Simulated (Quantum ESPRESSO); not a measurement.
## NdCd: parallel and opposed starts

Does NdCd prefer parallel or opposed moments, or none?

Method: PBE; plane waves with SSSP 1.3 efficiency PBE potentials, no spin-orbit coupling, in Quantum ESPRESSO 7.5.

This is a report of a sequence of runs, with most program output left out.

**1. The structure**

It takes space group Pm-3m (No. 221, cubic). The conventional cell has a = 3.845 Å, b = 3.845 Å, c = 3.845 Å, α = 90.00°, β = 90.00°, γ = 90.00°. Nearest to Nd lie 8 Cd at 3.33 Å. Cd has 8 Nd at 3.33 Å nearest. Farther neighbours are not listed.

Structure file:

```cif
data_structure
_symmetry_space_group_name_H-M 'Pm-3m'
_symmetry_Int_Tables_number 221
_cell_length_a 3.8446
_cell_length_b 3.8446
_cell_length_c 3.8446
_cell_angle_alpha 90.000
_cell_angle_beta 90.000
_cell_angle_gamma 90.000
_cell_volume 56.83
loop_
_atom_site_label
_atom_site_type_symbol
_atom_site_symmetry_multiplicity
_atom_site_Wyckoff_symbol
_atom_site_fract_x
_atom_site_fract_y
_atom_site_fract_z
_atom_site_occupancy
Nd1 Nd 1 b 0.50000 0.50000 0.50000 1
Cd1 Cd 1 a 0.00000 0.00000 0.00000 1
```

The cell comes from Materials Project 2023-11-01, a database of computed structures, and need not be the stable phase.

**2. Run 1, typed as ferro +**

The signs are those of the starting moments on the seeded atoms, the atoms that are given a moment.

ASE passes magmoms on as starting_magnetization. pw.x reads values of 1 or more as Bohr magnetons; where all are smaller, it reads them as fractions of the valence charge.

Contents of pw.py:

```python
from ase import Atoms
from ase.calculators.espresso import Espresso, EspressoProfile

atoms = Atoms(['Nd', 'Cd'],
    cell=[[3.84460747, 0.0, 0.0],
         [0.0, 3.84460747, 0.0],
         [0.0, 0.0, 3.84460747]],
    scaled_positions=[[0.5, 0.5, 0.5],
         [0.0, 0.0, 0.0]],
    pbc=True,
    magmoms=[3.0, 0.0])
input_data = {
    'control': {'calculation': 'scf', 'prefix': 'pwscf', 'outdir': './tmp', 'disk_io': 'nowf'},
    'system': {'ecutwfc': 60.0, 'ecutrho': 480.0, 'nbnd': 21, 'occupations': 'smearing', 'smearing': 'fd', 'degauss': 0.00734986, 'nspin': 2},
    'electrons': {'conv_thr': 4e-09, 'electron_maxstep': 150, 'mixing_beta': 0.3},
}
atoms.calc = Espresso(
    profile=EspressoProfile(command='mpirun -n 2 pw.x -nk 2', pseudo_dir='pseudo'),
    pseudopotentials={'Cd': 'Cd.pbe-dn-rrkjus_psl.0.3.1.UPF', 'Nd': 'Nd.paw.z_14.atompaw.wentzcovitch.v1.2.upf'},
    input_data=input_data,
    kpts=(8, 8, 8),
    koffset=(0, 0, 0))
atoms.get_potential_energy()
energy = atoms.calc.results['free_energy']
print(f'free energy: {energy:.6f} eV')
print('site moments (muB):', atoms.get_magnetic_moments().round(3))
```

Command:

```
$ OMP_NUM_THREADS=1 python3 pw.py > pw.log
```

Elapsed: 1.7 min, on 2 MPI ranks of Arm Neoverse V2, shared host; peak memory 0.92 GiB; 3.4 min of CPU time.

Spin moment in the atom's sphere by atom:

```
atom  spin moment in the atom's sphere (μB)
 Nd1                                   3.52
 Cd2                                   0.04
```

Read from the output:

```
smearing term TS       : 0.4498 eV
magnetization          : 3.831 μB
absolute magnetization : 3.832 μB
final state            : ferromagnetic
```

**3. Run 2, typed as antiferro q=(1/2,1/2,1/2) +−**

This order needs a doubled cell of 4 atoms. The wavevector q is in fractions of the reciprocal vectors of the crystal's primitive cell, as the cells of these inputs are built from it; moments change sign between cells as cos(2π q·R).

Contents of pw.py:

```python
from ase import Atoms
from ase.calculators.espresso import Espresso, EspressoProfile

atoms = Atoms(['Nd', 'Nd', 'Cd', 'Cd'],
    cell=[[7.68921494, 0.0, 0.0],
         [3.84460747, 3.84460747, 0.0],
         [3.84460747, 0.0, 3.84460747]],
    scaled_positions=[[0.75, 0.5, 0.5],
         [0.25, 0.5, 0.5],
         [0.0, 0.0, 0.0],
         [0.5, 0.0, 0.0]],
    pbc=True,
    magmoms=[3.0, -3.0, 0.0, 0.0])
input_data = {
    'control': {'calculation': 'scf', 'prefix': 'pwscf', 'outdir': './tmp', 'disk_io': 'nowf'},
    'system': {'ecutwfc': 60.0, 'ecutrho': 480.0, 'nbnd': 35, 'occupations': 'smearing', 'smearing': 'fd', 'degauss': 0.00734986, 'nspin': 2},
    'electrons': {'conv_thr': 8e-09, 'electron_maxstep': 150, 'mixing_beta': 0.3},
}
atoms.calc = Espresso(
    profile=EspressoProfile(command='mpirun -n 2 pw.x -nk 2', pseudo_dir='pseudo'),
    pseudopotentials={'Cd': 'Cd.pbe-dn-rrkjus_psl.0.3.1.UPF', 'Nd': 'Nd.paw.z_14.atompaw.wentzcovitch.v1.2.upf'},
    input_data=input_data,
    kpts=(4, 8, 8),
    koffset=(0, 0, 0))
atoms.get_potential_energy()
energy = atoms.calc.results['free_energy']
print(f'free energy: {energy:.6f} eV')
print('site moments (muB):', atoms.get_magnetic_moments().round(3))
```

Command:

```
$ OMP_NUM_THREADS=1 python3 pw.py > pw.log
```

It took 13 min on 2 MPI ranks; peak memory 1.7 GiB.

Residual by cycle:

cycle, log10 residual and a bar from the least value:
```
        1        1.7 
        5        2.1 ########
       10        2.3 ############
       14        2.9 ######################
       18        3.2 ############################
       22        3.2 ############################
       27        2.5 ###############
       31        2.1 ########
       35        3.3 ##############################
       39        3.1 ##########################
       44        3.1 ##########################
       48        2.4 #############
```

The run was cut off at its time limit.

After 48 cycles the residual stands at 226.

**4. Run 3, typed as antiferro q=(0,1/2,1/2) +−**

This order needs a doubled cell of 4 atoms.

Edit pw.py of step 3 so:

```diff
@@ -4,9 +4,9 @@
 atoms = Atoms(['Nd', 'Nd', 'Cd', 'Cd'],
-    cell=[[7.68921494, 0.0, 0.0],
-         [3.84460747, 3.84460747, 0.0],
-         [3.84460747, 0.0, 3.84460747]],
-    scaled_positions=[[0.75, 0.5, 0.5],
-         [0.25, 0.5, 0.5],
+    cell=[[3.84460747, 0.0, 0.0],
+         [0.0, 7.68921494, 0.0],
+         [0.0, 3.84460747, 3.84460747]],
+    scaled_positions=[[0.5, 0.0, 0.5],
+         [0.5, 0.5, 0.5],
          [0.0, 0.0, 0.0],
-         [0.5, 0.0, 0.0]],
+         [0.0, 0.5, 0.0]],
     pbc=True,
@@ -22,3 +22,3 @@
     input_data=input_data,
-    kpts=(4, 8, 8),
+    kpts=(8, 4, 8),
     koffset=(0, 0, 0))
```

Command:

```
$ OMP_NUM_THREADS=1 python3 pw.py > pw.log
```

It took 14 min on 2 MPI ranks; peak memory 1.9 GiB.

Residual by cycle:

cycle, log10 residual and a bar from the least value:
```
        1        1.6 #########################
        4        2.2 ##############################
        8        2.2 ##############################
       11        1.8 ###########################
       14       -0.1 ###########
       18        2.0 ############################
       21        1.2 ######################
       25        0.4 ################
       28        0.6 #################
       31       -0.3 ##########
       35        0.0 ############
       38       -1.5
```

The run was cut off at its time limit.

After 38 cycles the residual stands at 0.033.

**5. Run 4, typed as antiferro q=(0,0,1/2) +−**

This order needs a doubled cell of 4 atoms.

Edit pw.py of step 4 so:

```diff
@@ -5,8 +5,8 @@
     cell=[[3.84460747, 0.0, 0.0],
-         [0.0, 7.68921494, 0.0],
-         [0.0, 3.84460747, 3.84460747]],
-    scaled_positions=[[0.5, 0.0, 0.5],
-         [0.5, 0.5, 0.5],
+         [0.0, 3.84460747, 0.0],
+         [0.0, 0.0, 7.68921494]],
+    scaled_positions=[[0.5, 0.5, 0.25],
+         [0.5, 0.5, 0.75],
          [0.0, 0.0, 0.0],
-         [0.0, 0.5, 0.0]],
+         [0.0, 0.0, 0.5]],
     pbc=True,
@@ -22,3 +22,3 @@
     input_data=input_data,
-    kpts=(8, 4, 8),
+    kpts=(8, 8, 4),
     koffset=(0, 0, 0))
```

Command:

```
$ OMP_NUM_THREADS=1 python3 pw.py > pw.log
```

The job ended after 17 min (2 MPI ranks; peak memory 1.8 GiB).

Residual by cycle:

cycle, log10 residual and a bar from the least value:
```
        1        1.7 ##########################
        6        2.2 #############################
       11        2.4 ##############################
       16        2.0 ############################
       21        0.9 ######################
       26        0.8 #####################
       31       -1.1 ##########
       36       -1.5 ########
       41       -1.5 ########
       46       -2.2 ####
       51       -1.6 #######
       56       -2.9
```

The run was cut off at its time limit.

After 56 cycles the residual stands at 0.0014.

**6. Run 5 (no spin polarisation)**

Contents of pw.py:

```python
from ase import Atoms
from ase.calculators.espresso import Espresso, EspressoProfile

atoms = Atoms(['Nd', 'Cd'],
    cell=[[3.84460747, 0.0, 0.0],
         [0.0, 3.84460747, 0.0],
         [0.0, 0.0, 3.84460747]],
    scaled_positions=[[0.5, 0.5, 0.5],
         [0.0, 0.0, 0.0]],
    pbc=True)
input_data = {
    'control': {'calculation': 'scf', 'prefix': 'pwscf', 'outdir': './tmp', 'disk_io': 'nowf'},
    'system': {'ecutwfc': 60.0, 'ecutrho': 480.0, 'nbnd': 20, 'occupations': 'smearing', 'smearing': 'fd', 'degauss': 0.00734986},
    'electrons': {'conv_thr': 4e-09, 'electron_maxstep': 150, 'mixing_beta': 0.3},
}
atoms.calc = Espresso(
    profile=EspressoProfile(command='mpirun -n 2 pw.x -nk 2', pseudo_dir='pseudo'),
    pseudopotentials={'Cd': 'Cd.pbe-dn-rrkjus_psl.0.3.1.UPF', 'Nd': 'Nd.paw.z_14.atompaw.wentzcovitch.v1.2.upf'},
    input_data=input_data,
    kpts=(8, 8, 8),
    koffset=(0, 0, 0))
atoms.get_potential_energy()
energy = atoms.calc.results['free_energy']
print(f'free energy: {energy:.6f} eV')
```

Command:

```
$ OMP_NUM_THREADS=1 python3 pw.py > pw.log
```

Elapsed: 69 s, on 2 MPI ranks; peak memory 0.86 GiB.

This step gave:

* smearing term TS: 0.6622 eV
* final state: non-magnetic (no spin polarisation)

**7. A faulty input**

One input was spoiled on purpose, to see how the program answers.

Contents of pw.in:

```
&CONTROL
  calculation = 'scf'
  prefix = 'pwscf'
  outdir = './tmp'
  pseudo_dir = './pseudo'
  disk_io = 'nowf'
/
&SYSTEM
  ibrav = 0
  nat = 2
  ntyp = 2
  ecutwfc = 60
  ecutrho = 480
  nbnd = 21
  occupations = 'smearing'
  smearing = 'fd'
  degauss = 0.00734986
  nspin = 2
  starting_magnetization(1) = 0.2143
  starting_magnetization(2) = 0
/
&ELECTRONS
  conv_thr = 4d-09
  electron_maxstep = 75
  mixing_beta = 1
  mixing_ndim = 1
/
ATOMIC_SPECIES
Nd    144.2420 Nd.paw.z_14.atompaw.wentzcovitch.v1.2.upf
Cd    112.4140 Cd.pbe-dn-rrkjus_psl.0.3.1.UPF
CELL_PARAMETERS angstrom
   3.8446074700    0.0000000000    0.0000000000
   0.0000000000    3.8446074700    0.0000000000
   0.0000000000    0.0000000000    3.8446074700
ATOMIC_POSITIONS crystal
Nd      0.5000000000    0.5000000000    0.5000000000
Cd      0.0000000000    0.0000000000    0.0000000000
K_POINTS automatic
8 8 8 0 0 0
```

Command:

```
$ OMP_NUM_THREADS=1 mpirun -n 2 pw.x -nk 2 -in pw.in > pw.out
```

Elapsed: 4 min, on 2 MPI ranks; peak memory 0.82 GiB.

Residual by cycle:

cycle, log10 residual and a bar from the least value:
```
        1        1.4 
        4        3.2 ########################
        7        2.2 ###########
       10        1.7 ####
       13        3.1 ######################
       16        1.9 #######
       19        2.8 ##################
       22        1.6 ###
       25        2.9 ####################
       28        3.4 ##########################
       31        3.7 ##############################
       34        3.7 ##############################
```

The run was cut off at its time limit.

After 34 cycles the residual stands at 5517.

The fault put into the input: mixing far too strong.

**8. Energies of the orders**

An order is kept where moments of 0.15 μB or more survive with the typed signs; meshes match where a doubled cell samples the same k points as the first cell.

Orders:

```
               start    final state  typed order kept  energy over the lowest (meV a seeded atom)  largest site moment (μB)  net moment (μB a cell of the first run)  mesh matched  CPU time (s)
             ferro +  ferromagnetic               yes                                           0                     3.517                                    3.831           yes         204.2
no spin polarisation   non-magnetic                 -                                        1464                         0                                        0           yes         137.4
```

**9. What came out**

```json
{
  "state of the parallel start": "ferromagnetic (from ferro +)",
  "largest site moment": "3.52 μB",
  "state without moments": "1464 meV a seeded atom higher"
}
```

In words: No opposed start converged, so the orders are not ranked. Open 4f shells have many stationary orbital fillings, so the state need not be the lowest, and spin-only moments miss the orbital part. Without a U the 4f states are treated as itinerant, which they seldom are. Energies are free energies at an electronic temperature of 1160 K, which lowers moments and differences where the moments are itinerant.

[Logs and program files are shortened in this print: banners, set-up blocks, solver, clock and traceback lines can be left out without a mark of their own.]

[Logs are printed without paths, hosts, clocks, repeated set-up lines and the standing remarks that a program may print on its own settings, such as how far it seeks lower states.]

[Hosts, paths, dates, database ids (printed as entryN), source tags and the programs' standing remarks are cut or masked in the printed files.]

[Where a cell is said to come from a database of computed structures, the database is the Materials Project.]
